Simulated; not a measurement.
## Charge state −3 of V_Ta in LiTaO3 (R3c)

One charge state (−3) of a vacancy in LiTaO3 (R3c), run in a cell of 80 host atoms with 1 Ta taken out.

Calculated with an electronic-structure code; plane-wave PAW DFT, PBEsol; relaxation and single points of a defect supercell at fixed charge in a uniform background.

### 1. The structure

The cell holds 79 atoms: 16 Li, 15 Ta and 48 O. Its edges and angles: a = 10.934 Å, b = 10.934 Å, c = 10.934 Å, α = 56.1°, β = 56.1°, γ = 56.1°. It derives from LiTaO3 (space group R3c). Nearest the centre at fractional (0.500, 0.500, 0.500): O55 at 1.92 Å, O67 at 1.92 Å, O36 at 1.92 Å, O29 at 2.06 Å, O48 at 2.06 Å, O14 at 2.06 Å, Li2 at 2.99 Å, Li30 at 3.05 Å. The cell carries charge −3.

As a file:

```xyz
79
Lattice="5.1392 2.9671 9.1830 -5.1392 2.9671 9.1830 0.0000 -5.9342 9.1830" Properties=species:S:1:pos:R:3 pbc="T T T"
Li    0.0000    0.0000    3.8900
Li    0.0000    0.0000   10.7772
Ta    0.0000    0.0000    6.8761
O     0.6359    1.5305    7.8359
O    -0.9262    1.2690    5.5401
O     1.5621    0.1676    5.5401
O    -0.6359   -1.4367    5.5401
O    -1.6434   -0.2145    7.8359
O     1.0075   -1.3160    7.8359
Li    0.0000   -2.9671    8.4815
Li    0.0000   -2.9671   15.3687
Ta    0.0000   -2.9671   18.3549
Ta    0.0000   -2.9671   11.4676
O     0.6359   -1.4367   12.4274
O    -0.9262   -1.6981   10.1316
O     1.5621   -2.7995   10.1316
O    -0.6359   -4.4038   10.1316
O    -1.6434   -3.1816   12.4274
O     1.0075   -4.2831   12.4274
Li   -2.5696    1.4836    8.4815
Li   -2.5696    1.4836   15.3687
Ta   -2.5696    1.4836   18.3549
Ta   -2.5696    1.4836   11.4676
O    -1.9337    3.0140   12.4274
O    -3.4958    2.7526   10.1316
O    -1.0075    1.6512   10.1316
O    -3.2055    0.0469   10.1316
O    -4.2130    1.2690   12.4274
O    -1.5621    0.1676   12.4274
Li   -2.5696   -1.4836   13.0730
Li   -2.5696   -1.4836   19.9602
Ta   -2.5696   -1.4836   22.9464
Ta   -2.5696   -1.4836   16.0591
O    -1.9337    0.0469   17.0189
O    -3.4958   -0.2145   14.7231
O    -1.0075   -1.3160   14.7231
O    -3.2055   -2.9202   14.7231
O    -4.2130   -1.6981   17.0189
O    -1.5621   -2.7995   17.0189
Li    2.5696    1.4836    8.4815
Li    2.5696    1.4836   15.3687
Ta    2.5696    1.4836   18.3549
Ta    2.5696    1.4836   11.4676
O     3.2055    3.0140   12.4274
O     1.6434    2.7526   10.1316
O     4.1317    1.6512   10.1316
O     1.9337    0.0469   10.1316
O     0.9262    1.2690   12.4274
O     3.5771    0.1676   12.4274
Li    2.5696   -1.4836   13.0730
Li    2.5696   -1.4836   19.9602
Ta    2.5696   -1.4836   22.9464
Ta    2.5696   -1.4836   16.0591
O     3.2055    0.0469   17.0189
O     1.6434   -0.2145   14.7231
O     4.1317   -1.3160   14.7231
O     1.9337   -2.9202   14.7231
O     0.9262   -1.6981   17.0189
O     3.5771   -2.7995   17.0189
Li    0.0000    2.9671   13.0730
Li    0.0000    2.9671   19.9602
Ta    0.0000    2.9671   22.9464
Ta    0.0000    2.9671   16.0591
O     0.6359    4.4976   17.0189
O    -0.9262    4.2362   14.7231
O     1.5621    3.1347   14.7231
O    -0.6359    1.5305   14.7231
O    -1.6434    2.7526   17.0189
O     1.0075    1.6512   17.0189
Li    0.0000    0.0000   17.6645
Li    0.0000    0.0000   24.5517
Ta    0.0000    0.0000   27.5379
Ta    0.0000    0.0000   20.6506
O     0.6359    1.5305   21.6104
O    -0.9262    1.2690   19.3146
O     1.5621    0.1676   19.3146
O    -0.6359   -1.4367   19.3146
O    -1.6434   -0.2145   21.6104
O     1.0075   -1.3160   21.6104
```

Screening for the image-charge correction: ε∞ = (5.06, 5.06, 5.17), ε0 = (42.66, 42.66, 37.55), from a response run on this crystal (DFPT, PBEsol) at that run's own cell.

The cell's shortest repeat is 10.3 Å.

### 2. Relaxing the atoms, PBEsol

Each atom starts 0.05 Å or so off its site in a random direction: a symmetric start keeps its symmetry, and would miss off-centre moves and Jahn–Teller distortions. Forces are taken at one point at (¼, ¼, ¼). The cell holds 3 electrons more than the neutral one, with a uniform background that keeps it neutral on the whole.

A first try with fixed occupations did not converge (80 cycles in all, 54 s). This run has a Fermi–Dirac width of 0.01 eV.

The input, qm3.relax_smeared/input.yaml:

```yaml
crystal:
  lattice:
    - [2.56960308, 1.48356101, 4.59149847]
    - [-2.56960308, 1.48356101, 4.59149847]
    - [0.0, -2.96712207, 4.59149845]
  atoms:
    - { symbol: Li, position: [0.28240328, 0.28240328, 0.28240328] }
    - { symbol: Li, position: [0.78240328, 0.78240328, 0.78240328] }
    - { symbol: Ta, position: [0.99919127, 0.99919127, 0.99919127] }
    - { symbol: Ta, position: [0.49919127, 0.49919127, 0.49919127] }
    - { symbol: O, position: [0.86454189, 0.61706691, 0.22499564] }
    - { symbol: O, position: [0.36454189, 0.72499564, 0.11706691] }
    - { symbol: O, position: [0.72499564, 0.11706691, 0.36454189] }
    - { symbol: O, position: [0.11706691, 0.36454189, 0.72499564] }
    - { symbol: O, position: [0.22499564, 0.86454189, 0.61706691] }
    - { symbol: O, position: [0.61706691, 0.22499564, 0.86454189] }
  supercell: [2, 2, 2]
  defects: [{ vacancy: 2 }]
total_charge: -3
basis:
  ecutwfc: 420
  xc_grid: 2
hamiltonian:
  xc: pbesol
kpoints:
  mp_grid: { grid: [1, 1, 1], shift: [0.25, 0.25, 0.25] }
scf:
  occupations: { method: fermi_dirac, width: 0.01 }
  max_iter: 80
output:
  forces: true
  charged_corrections:
    epsilon: [5.06, 5.06, 5.17]
    static_epsilon: [42.66, 42.66, 37.55]
relax:
  f_tol: 0.02
  max_steps: 80
  random_displacement: { amplitude: 0.05, seed: 4959 }
checkpoint:
  write: "../qm3.relax_smeared.run"
  compress: false
  write_wavefunctions: true
  write_every: 100000
```

Run with:

```console
$ dft run input.yaml --threads 4 --pin off --max-ram 14131MiB --backend cpu --events-out ev --progress --plain --runs-dir out
```

Numbers of over 12 decimals in the logs are rounded to 6 here.

Log:

```text
[... repeated set-up lines and file paths are left out, and long positions are rounded to six places ...]
Engine: dft, aarch64-unknown-linux-gnu
Pseudopotentials: kind: paw
Pseudopotential: Li, paw, valence charge 3, recommended cutoff 420 eV (normal), Li.paw
Pseudopotential: Ta, paw, valence charge 13, recommended cutoff 420 eV (normal), Ta.paw
Pseudopotential: O, paw, valence charge 6, recommended cutoff 420 eV (normal), O.paw
Functional definition: PBEsol
  exchange = pbesol_x
  correlation = pbesol_c
Crystal: 79 atoms, lattice volume = 840.170 Å³
Basis set: ecut = 420 eV, 16399 PW (Γ), exchange–correlation on 150×150×150 points (8 copies of the dense FFT grid, shifted against one another)
Bands: 346, of which v1, the nominal top of the filled ones, is band 267 counted from 1 (266 counted from 0)
Symmetry: 1 space group operations
k-points: 1
Non-local potential: Li, projectors of the file, l = 0: 3, l = 1: 2, l = 2: 1
Non-local potential: Ta, projectors of the file, l = 0: 3, l = 1: 2, l = 2: 2, l = 3: 1
Non-local potential: O, projectors of the file, l = 0: 2, l = 1: 2, l = 2: 1
PAW form: soft (Blöchl's): semilocal exchange-correlation on the pseudo side does not see the compensation charge
PAW frozen core: Ta, regenerated for the run's functional, and the local potential with it (the file was generated under x = pbe(κ = 0.804, μ = 0.219515), c = pbe(β = 0.066725))
PAW frozen core: O, regenerated for the run's functional, and the local potential with it (the file was generated under x = pbe(κ = 0.804, μ = 0.219515), c = pbe(β = 0.066725))
PAW one-centre angular grid: Li, 110 points (default); XC on 64 Gauss nodes
PAW one-centre angular grid: Ta, 590 points (default); XC on 64 Gauss nodes
PAW one-centre angular grid: O, 110 points (default); XC on 64 Gauss nodes
Initial density: superposition of atomic densities (neutral atoms scaled as one to the charged cell's electrons: chi_scale 0, normalization atom), corrected by the library's trained network
Initial wavefunctions: pseudopotential atomic-orbital guess
Functional: x = pbesol(κ = 0.804, μ = 0.123457), c = pbesol(β = 0.046)
SCF iter   1: F=—  HF=-177319.429766 eV  |F-HF|=—  |Δ(HF+E_count)|=         —  Δρ=2.75e-2  dr2=6.47e0  ethr=1.77e-3  ⟨swp⟩=6.0  Hψ=1299  notcnv=0  defer=69
preconditioner: auto → LDOS  [insulator: Δε(μ)=0.025 eV  Ē_g=12.354 eV  σ=0.010 eV  W_gap=0.56  n_scr=222 (ndim 8)  ℏωp=25.0 eV  f_vac=0.020  D(μ)=68.44/eV (n_scr^D=808)  ε∞_Penn≈5.1  β→1.0]
SCF iter   2: F=—  HF=-177319.633484 eV  |F-HF|=—  |Δ(HF+E_count)|=   2.04e-1  Δρ=3.48e-2  dr2=7.46e0  ethr=1.21e-3  ⟨swp⟩=2.0  Hψ=595  notcnv=0  defer=73
SCF iter   3: F=—  HF=-177318.217706 eV  |F-HF|=—  |Δ(HF+E_count)|=    1.42e0  Δρ=1.31e-2  dr2=1.86e0  ethr=1.21e-3  ⟨swp⟩=3.0  Hψ=471  notcnv=0  defer=73
SCF iter   4: F=—  HF=-177318.173699 eV  |F-HF|=—  |Δ(HF+E_count)|=   4.40e-2  Δρ=1.22e-2  dr2=9.36e-1  ethr=3.49e-4  ⟨swp⟩=3.0  Hψ=425  notcnv=0  defer=73
SCF iter   5: F=—  HF=-177318.118207 eV  |F-HF|=—  |Δ(HF+E_count)|=   5.55e-2  Δρ=1.24e-2  dr2=1.28e0  ethr=1.75e-4  ⟨swp⟩=2.0  Hψ=275  notcnv=0  defer=73
SCF iter   6: F=—  HF=-177318.098961 eV  |F-HF|=—  |Δ(HF+E_count)|=   1.92e-2  Δρ=1.07e-2  dr2=1.05e0  ethr=1.75e-4  ⟨swp⟩=1.0  Hψ=398  notcnv=0  defer=73
SCF iter   7: F=—  HF=-177318.068528 eV  |F-HF|=—  |Δ(HF+E_count)|=   3.04e-2  Δρ=7.14e-3  dr2=5.06e-1  ethr=1.75e-4  ⟨swp⟩=1.0  Hψ=273  notcnv=0  defer=73
SCF iter   8: F=—  HF=-177318.062219 eV  |F-HF|=—  |Δ(HF+E_count)|=   6.31e-3  Δρ=6.04e-3  dr2=4.23e-1  ethr=9.48e-5  ⟨swp⟩=1.0  Hψ=273  notcnv=0  defer=73
SCF iter   9: F=—  HF=-177318.061292 eV  |F-HF|=—  |Δ(HF+E_count)|=   9.27e-4  Δρ=4.60e-3  dr2=2.75e-1  ethr=7.91e-5  ⟨swp⟩=1.0  Hψ=273  notcnv=0  defer=73
SCF iter  10: F=—  HF=-177318.053432 eV  |F-HF|=—  |Δ(HF+E_count)|=   7.86e-3  Δρ=5.07e-3  dr2=2.93e-1  ethr=5.16e-5  ⟨swp⟩=2.0  Hψ=278  notcnv=0  defer=73
SCF iter  11: F=—  HF=-177318.048884 eV  |F-HF|=—  |Δ(HF+E_count)|=   4.55e-3  Δρ=3.03e-3  dr2=1.14e-1  ethr=5.16e-5  ⟨swp⟩=1.0  Hψ=273  notcnv=0  defer=73
SCF iter  12: F=—  HF=-177318.047008 eV  |F-HF|=—  |Δ(HF+E_count)|=   1.88e-3  Δρ=2.73e-3  dr2=8.31e-2  ethr=2.14e-5  ⟨swp⟩=1.0  Hψ=273  notcnv=0  defer=73
SCF iter  13: F=—  HF=-177318.046622 eV  |F-HF|=—  |Δ(HF+E_count)|=   3.86e-4  Δρ=2.09e-3  dr2=4.71e-2  ethr=1.56e-5  ⟨swp⟩=4.0  Hψ=406  notcnv=0  defer=70
SCF iter  14: F=—  HF=-177318.046392 eV  |F-HF|=—  |Δ(HF+E_count)|=   2.30e-4  Δρ=1.89e-3  dr2=3.74e-2  ethr=8.82e-6  ⟨swp⟩=1.0  Hψ=276  notcnv=0  defer=70
SCF iter  15: F=—  HF=-177318.045756 eV  |F-HF|=—  |Δ(HF+E_count)|=   6.36e-4  Δρ=1.32e-3  dr2=1.76e-2  ethr=7.00e-6  ⟨swp⟩=1.0  Hψ=276  notcnv=0  defer=70
SCF iter  16: F=—  HF=-177318.045136 eV  |F-HF|=—  |Δ(HF+E_count)|=   6.20e-4  Δρ=1.52e-3  dr2=2.27e-2  ethr=3.29e-6  ⟨swp⟩=2.0  Hψ=278  notcnv=0  defer=70
SCF iter  17: F=—  HF=-177318.044899 eV  |F-HF|=—  |Δ(HF+E_count)|=   2.37e-4  Δρ=1.02e-3  dr2=1.15e-2  ethr=3.29e-6  ⟨swp⟩=1.0  Hψ=276  notcnv=0  defer=70
SCF iter  18: F=—  HF=-177318.044621 eV  |F-HF|=—  |Δ(HF+E_count)|=   2.78e-4  Δρ=7.50e-4  dr2=6.00e-3  ethr=2.16e-6  ⟨swp⟩=2.0  Hψ=278  notcnv=0  defer=70
SCF iter  19: F=—  HF=-177318.044657 eV  |F-HF|=—  |Δ(HF+E_count)|=   3.54e-5  Δρ=5.77e-4  dr2=3.15e-3  ethr=1.12e-6  ⟨swp⟩=1.0  Hψ=276  notcnv=0  defer=70
SCF iter  20: F=—  HF=-177318.044630 eV  |F-HF|=—  |Δ(HF+E_count)|=   2.68e-5  Δρ=5.90e-4  dr2=2.61e-3  ethr=5.91e-7  ⟨swp⟩=2.0  Hψ=277  notcnv=0  defer=70
SCF iter  21: F=—  HF=-177318.044620 eV  |F-HF|=—  |Δ(HF+E_count)|=   9.43e-6  Δρ=2.60e-4  dr2=8.47e-4  ethr=4.89e-7  ⟨swp⟩=1.0  Hψ=276  notcnv=0  defer=70
SCF iter  22: F=—  HF=-177318.044618 eV  |F-HF|=—  |Δ(HF+E_count)|=   2.86e-6  Δρ=2.82e-4  dr2=8.89e-4  ethr=1.59e-7  ⟨swp⟩=1.0  Hψ=276  notcnv=0  defer=70
SCF iter  23: F=—  HF=-177318.044607 eV  |F-HF|=—  |Δ(HF+E_count)|=   1.01e-5  Δρ=2.20e-4  dr2=5.90e-4  ethr=1.59e-7  ⟨swp⟩=1.0  Hψ=276  notcnv=0  defer=70
SCF iter  24: F=—  HF=-177318.044592 eV  |F-HF|=—  |Δ(HF+E_count)|=   1.52e-5  Δρ=1.70e-4  dr2=3.80e-4  ethr=1.10e-7  ⟨swp⟩=1.0  Hψ=346  notcnv=0  defer=70
SCF iter  25: F=—  HF=-177318.044576 eV  |F-HF|=—  |Δ(HF+E_count)|=   1.67e-5  Δρ=8.12e-5  dr2=7.31e-5  ethr=7.12e-8  ⟨swp⟩=2.0  Hψ=292  notcnv=0  defer=70
SCF iter  26: F=—  HF=-177318.044573 eV  |F-HF|=—  |Δ(HF+E_count)|=   2.50e-6  Δρ=5.37e-5  dr2=2.30e-5  ethr=1.37e-8  ⟨swp⟩=2.0  Hψ=291  notcnv=0  defer=70
SCF iter  27: F=—  HF=-177318.044573 eV  |F-HF|=—  |Δ(HF+E_count)|=   4.63e-7  Δρ=5.01e-5  dr2=2.01e-5  ethr=4.30e-9  ⟨swp⟩=2.0  Hψ=284  notcnv=0  defer=70
[...]
relax step   9: F+E_penalty+E_count = -177322.67893095 eV  Δ(F+E_penalty+E_count) = -9.849e-4 eV  max|allowed force component| = 6.628e-2 eV/Å  Δτ_max = 0.0354 Å  (13 SCF iters, dr2 threshold 1.09e-6 eV, accepted)
relax step  10: F+E_penalty+E_count = -177322.68023003 eV  Δ(F+E_penalty+E_count) = -1.299e-3 eV  max|allowed force component| = 2.878e-2 eV/Å  Δτ_max = 0.0138 Å  (9 SCF iters, dr2 threshold 2.55e-6 eV, accepted)
relax step  11: F+E_penalty+E_count = -177322.68006611 eV  Δ(F+E_penalty+E_count) = +1.639e-4 eV  max|allowed force component| = 2.751e-2 eV/Å  Δτ_max = 0.0117 Å  (14 SCF iters, rejected (line search))
relax step  12: F+E_penalty+E_count = -177322.68023191 eV  Δ(F+E_penalty+E_count) = -1.887e-6 eV  max|allowed force component| = 2.881e-2 eV/Å  Δτ_max = 0.0000 Å  (14 SCF iters, accepted)
relax step  13: F+E_penalty+E_count = -177322.68007053 eV  Δ(F+E_penalty+E_count) = +1.614e-4 eV  max|allowed force component| = 2.770e-2 eV/Å  Δτ_max = 0.0113 Å  (15 SCF iters, rejected (line search))
SCF iter   1: F=—  HF=-177322.681115 eV  |F-HF|=—  |Δ(HF+E_count)|=         —  Δρ=1.77e-3  dr2=3.40e-2  ethr=1.03e-4  ⟨swp⟩=3.0  Hψ=562  notcnv=0  defer=73
SCF iter   2: F=—  HF=-177322.680851 eV  |F-HF|=—  |Δ(HF+E_count)|=   2.64e-4  Δρ=1.44e-3  dr2=7.30e-3  ethr=6.36e-6  ⟨swp⟩=1.0  Hψ=398  notcnv=0  defer=73
SCF iter   3: F=—  HF=-177322.680456 eV  |F-HF|=—  |Δ(HF+E_count)|=   3.95e-4  Δρ=4.75e-4  dr2=1.31e-3  ethr=1.37e-6  ⟨swp⟩=1.0  Hψ=273  notcnv=0  defer=73
SCF iter   4: F=—  HF=-177322.680481 eV  |F-HF|=—  |Δ(HF+E_count)|=   2.54e-5  Δρ=1.74e-4  dr2=3.99e-4  ethr=2.45e-7  ⟨swp⟩=2.0  Hψ=422  notcnv=0  defer=73
SCF iter   5: F=—  HF=-177322.680480 eV  |F-HF|=—  |Δ(HF+E_count)|=   9.50e-7  Δρ=1.10e-4  dr2=1.60e-4  ethr=7.48e-8  ⟨swp⟩=2.0  Hψ=327  notcnv=0  defer=73
SCF iter   6: F=—  HF=-177322.680458 eV  |F-HF|=—  |Δ(HF+E_count)|=   2.17e-5  Δρ=7.28e-5  dr2=7.56e-5  ethr=2.99e-8  ⟨swp⟩=2.0  Hψ=374  notcnv=0  defer=73
SCF iter   7: F=—  HF=-177322.680543 eV  |F-HF|=—  |Δ(HF+E_count)|=   8.49e-5  Δρ=5.09e-5  dr2=3.50e-5  ethr=1.42e-8  ⟨swp⟩=2.0  Hψ=368  notcnv=0  defer=73
SCF iter   8: F=—  HF=-177322.680543 eV  |F-HF|=—  |Δ(HF+E_count)|=   6.99e-7  Δρ=3.40e-5  dr2=1.54e-5  ethr=6.56e-9  ⟨swp⟩=2.0  Hψ=274  notcnv=0  defer=73
SCF iter   9: F=—  HF=-177322.680542 eV  |F-HF|=—  |Δ(HF+E_count)|=   9.81e-7  Δρ=2.48e-5  dr2=7.93e-6  ethr=2.87e-9  ⟨swp⟩=2.0  Hψ=389  notcnv=0  defer=73
SCF iter  10: F=—  HF=-177322.680541 eV  |F-HF|=—  |Δ(HF+E_count)|=   5.41e-7  Δρ=1.67e-5  dr2=3.43e-6  ethr=1.49e-9  ⟨swp⟩=2.0  Hψ=274  notcnv=0  defer=73
SCF iter  11: F=—  HF=-177322.680541 eV  |F-HF|=—  |Δ(HF+E_count)|=   1.98e-7  Δρ=9.37e-6  dr2=1.00e-6  ethr=6.42e-10  ⟨swp⟩=2.0  Hψ=392  notcnv=0  defer=73
SCF iter  12: F=—  HF=-177322.680541 eV  |F-HF|=—  |Δ(HF+E_count)|=   7.97e-8  Δρ=6.53e-6  dr2=5.14e-7  ethr=1.88e-10  ⟨swp⟩=2.0  Hψ=416  notcnv=0  defer=73
SCF iter  13: F=—  HF=-177322.680541 eV  |F-HF|=—  |Δ(HF+E_count)|=   4.39e-8  Δρ=4.49e-6  dr2=2.47e-7  ethr=9.63e-11  ⟨swp⟩=2.0  Hψ=416  notcnv=0  defer=73
SCF iter  14: F=—  HF=-177322.680541 eV  |F-HF|=—  |Δ(HF+E_count)|=   1.73e-8  Δρ=2.90e-6  dr2=1.04e-7  ethr=4.62e-11  ⟨swp⟩=2.0  Hψ=368  notcnv=0  defer=73
SCF iter  15: F=-177322.680541 eV  HF=-177322.680541 eV  |F-HF|=3.26e-8  |Δ(HF+E_count)|=   1.00e-8  Δρ=1.68e-6  dr2=3.69e-8  ethr=1.87e-11  ⟨swp⟩=3.0  Hψ=851  notcnv=0
SCF 14 converged in 15 iterations: F = -177322.680541 eV  dr2 = 3.69e-8
relax step  14: F+E_penalty+E_count = -177322.68054072 eV  Δ(F+E_penalty+E_count) = -3.088e-4 eV  max|allowed force component| = 9.450e-3 eV/Å  Δτ_max = 0.0055 Å  (15 SCF iters, accepted)
NSCF: frozen V_eff on 1 k-points
the band table was solved once a step of the walk had ended and its energy, with any forces and stress, was formed, with the checks that follow a solve (1373 applications of the Hamiltonian). They found nothing against the state; [...]
SCF converged after 15 iterations
Free energy (F): -177322.680541 eV
Harris-Foulkes:  -177322.680541 eV  (|F-HF|=3.26e-8)
Internal energy: -177322.665249 eV  (E = F + TS)
E sigma→0 (E₀):  -177322.672895 eV
Entropy (-TS):   -0.015292 eV (-0.194 meV/atom)
Fermi energy:    7.317665 eV
--- Per-component energies (eV) ---
  E_band       = -4712.155800
  E_kinetic    = 14262.381452
  E_local      = -32353.321687  (includes V_loc(G=0)·N_el)
  E_nonlocal   = 2060.161367
  E_hartree    = 11378.099150
  E_xc         = -6943.273300
  E_vxc        = -7792.249543  (∫ρ·V_xc dr)
  E_paw        = -131729.874048  (= ΣΔE_a)
  E_vpaw       = -3645.446121  (= ΣTr[D̂ρ^β])
  E_aug_tail   = 0.120722  (compensation charges beyond the density's cutoff)
  E_ewald      = -34001.857422
  E_core_change = 4.898517  (= ΣΔE_core)
  E_smearing   = -0.015292  (= −TS)
  E_closure    = 0.000000  (closes the sum)
  E_deformation_potential = -52.730212  (in the stress; not in F)
  Σ components = -177322.680541   (vs F -177322.680541, Δ=0.00e0)
--- Forces (eV/Å), atoms counted from 1 ---
  atom   1  Li     0.00068844     0.00124524    -0.00090633
  atom   2  Li    -0.00091527     0.00001711     0.00020470
  [... 11 atoms left out ...]
  atom  14  O      0.00363044     0.00673345     0.00256607
  [... 14 atoms left out ...]
  atom  29  O      0.00506816    -0.00665831     0.00251550
  atom  30  Li     0.00020568     0.00020496     0.00144931
  [... 5 atoms left out ...]
  atom  36  O     -0.00156706    -0.00117850     0.00165105
  [... 11 atoms left out ...]
  atom  48  O     -0.00788957     0.00016518     0.00349804
  [... 1 atom left out ...]
  atom  50  Li    -0.00034458     0.00000150    -0.00024602
  [... 4 atoms left out ...]
  atom  55  O      0.00240259    -0.00058010     0.00252645
  [... 4 atoms left out ...]
  atom  60  Li    -0.00016379    -0.00123113     0.00048466
  [... 6 atoms left out ...]
  atom  67  O      0.00409009     0.00503644     0.00938650
  [... 12 atoms left out ...]
  max |Σ_I F_I| component: 5.94e-5 eV/Å
--- Charged-cell corrections in eV (Makov–Payne, q = -3.000 e, ε = [42.660, 42.660, 37.550]) ---
  F (periodic)     = -177322.680541  (uncorrected; the corrections below are reported, never added to it)
  E_corr1          = +0.483239  (monopole, q²α_M/2ε̄L, of the cell on which ε is isotropic)
  F Makov-Payne    = -177322.197302  (F + E_corr1; no measured alignment; for a localised charge, not one spread in a band: unchecked)
  no potential alignment in this run, which stands beside a crystal: run the host's input off dft write-host-input, and read the two finished runs by dft place-levels (neither reads a slab, a wire or a sheet, whose cell leaves a vacuum)
--- Band table (eV) ---
  k-point 0: bands = ["-59.9348", "-59.8389", "-59.8142", "-59.8122", [... 338 left out ...] "17.5410", "17.5640", "17.6654", "17.6772"]
--- Relaxed structure (14 steps of the walk, 12 accepted, 0 SCFs on fresh bases) ---
  F+E_penalty+E_count = -177322.68054072 eV   max|allowed force component| = 9.450e-3 eV/Å
  atoms:
    - { symbol: Li, position: [0.140161, 0.140459, 0.140678] }
    - { symbol: Li, position: [0.414727, 0.414750, 0.414912] }
    [... 11 atoms left out ...]
    - { symbol: O, position: [0.432530, 0.287045, 0.619816] }
    [... 14 atoms left out ...]
    - { symbol: O, position: [0.286942, 0.619609, 0.432828] }
    - { symbol: Li, position: [0.182764, 0.614016, 0.637072] }
    [... 5 atoms left out ...]
    - { symbol: O, position: [0.339195, 0.559164, 0.708077] }
    [... 11 atoms left out ...]
    - { symbol: O, position: [0.619507, 0.432641, 0.287147] }
    [... 1 atom left out ...]
    - { symbol: Li, position: [0.636841, 0.182895, 0.614130] }
    [... 4 atoms left out ...]
    - { symbol: O, position: [0.707650, 0.339398, 0.559397] }
    [... 4 atoms left out ...]
    - { symbol: Li, position: [0.614424, 0.636831, 0.182422] }
    [... 6 atoms left out ...]
    - { symbol: O, position: [0.559092, 0.708091, 0.338890] }
    [... 12 atoms left out ...]
```

Run time: 4.4 min. Hardware: 4 threads of Arm Neoverse V2, shared host; peak memory 2 GiB.

The steps of the relaxation:

```csv
step,energy less that of the first step (eV),largest force component (eV/Å)
1,0.0000,3.5797
2,-3.7177,1.2223
3,-4.2408,0.5403
4,-4.4671,0.3776
5,-4.5892,0.2204
6,-4.6216,0.1468
7,-4.6315,0.0798
8,-4.6334,0.0608
9,-4.6344,0.0663
10,-4.6357,0.0288
11,-4.6355,0.0275
12,-4.6357,0.0288
13,-4.6355,0.0277
14,-4.6360,0.0095
```

Relaxation steps 11, 13 were tried and not accepted.

The atoms that moved most (Å, from the sites as typed, ahead of the random displacement, the mean shift of all atoms taken out):

```csv
atom,dx,dy,dz,length
Li2,0.000,0.000,0.649,0.649
Li50,-0.236,0.273,0.093,0.373
Li30,0.354,0.069,0.093,0.372
Li60,-0.115,-0.336,0.091,0.366
O67,-0.129,0.220,0.024,0.256
O36,-0.122,-0.219,0.027,0.252
O55,0.250,0.003,0.028,0.251
O48,0.035,0.150,-0.130,0.202
```

The largest force component ends at 0.0094 eV/Å, within the tolerance of 0.02 eV/Å. The energy fell by 4.64 eV, counted from the randomly displaced start.

Neighbours of the ideal centre at the end:

```csv
atom,distance (Å)
O55,2.146
O67,2.148
O36,2.148
O48,2.253
O29,2.254
O14,2.254
Li2,2.336
Li50,2.696
Li30,2.697
Li60,2.700
```

(Continued in part 2 of 2.)

[Logs are printed without paths, hosts, clocks, repeated set-up lines and the standing remarks that a program may print on its own settings, such as how far it seeks lower states.]

[Hosts, paths, dates, database ids (printed as entryN), source tags and the programs' standing remarks are cut or masked in the printed files.]

[A defect's name tells the site on which it was built; relaxed atoms can leave that site.]

[For some hosts the program warned that the k-mesh of the response run may be too coarse for force constants and the static dielectric constant; such warnings are not shown here.]
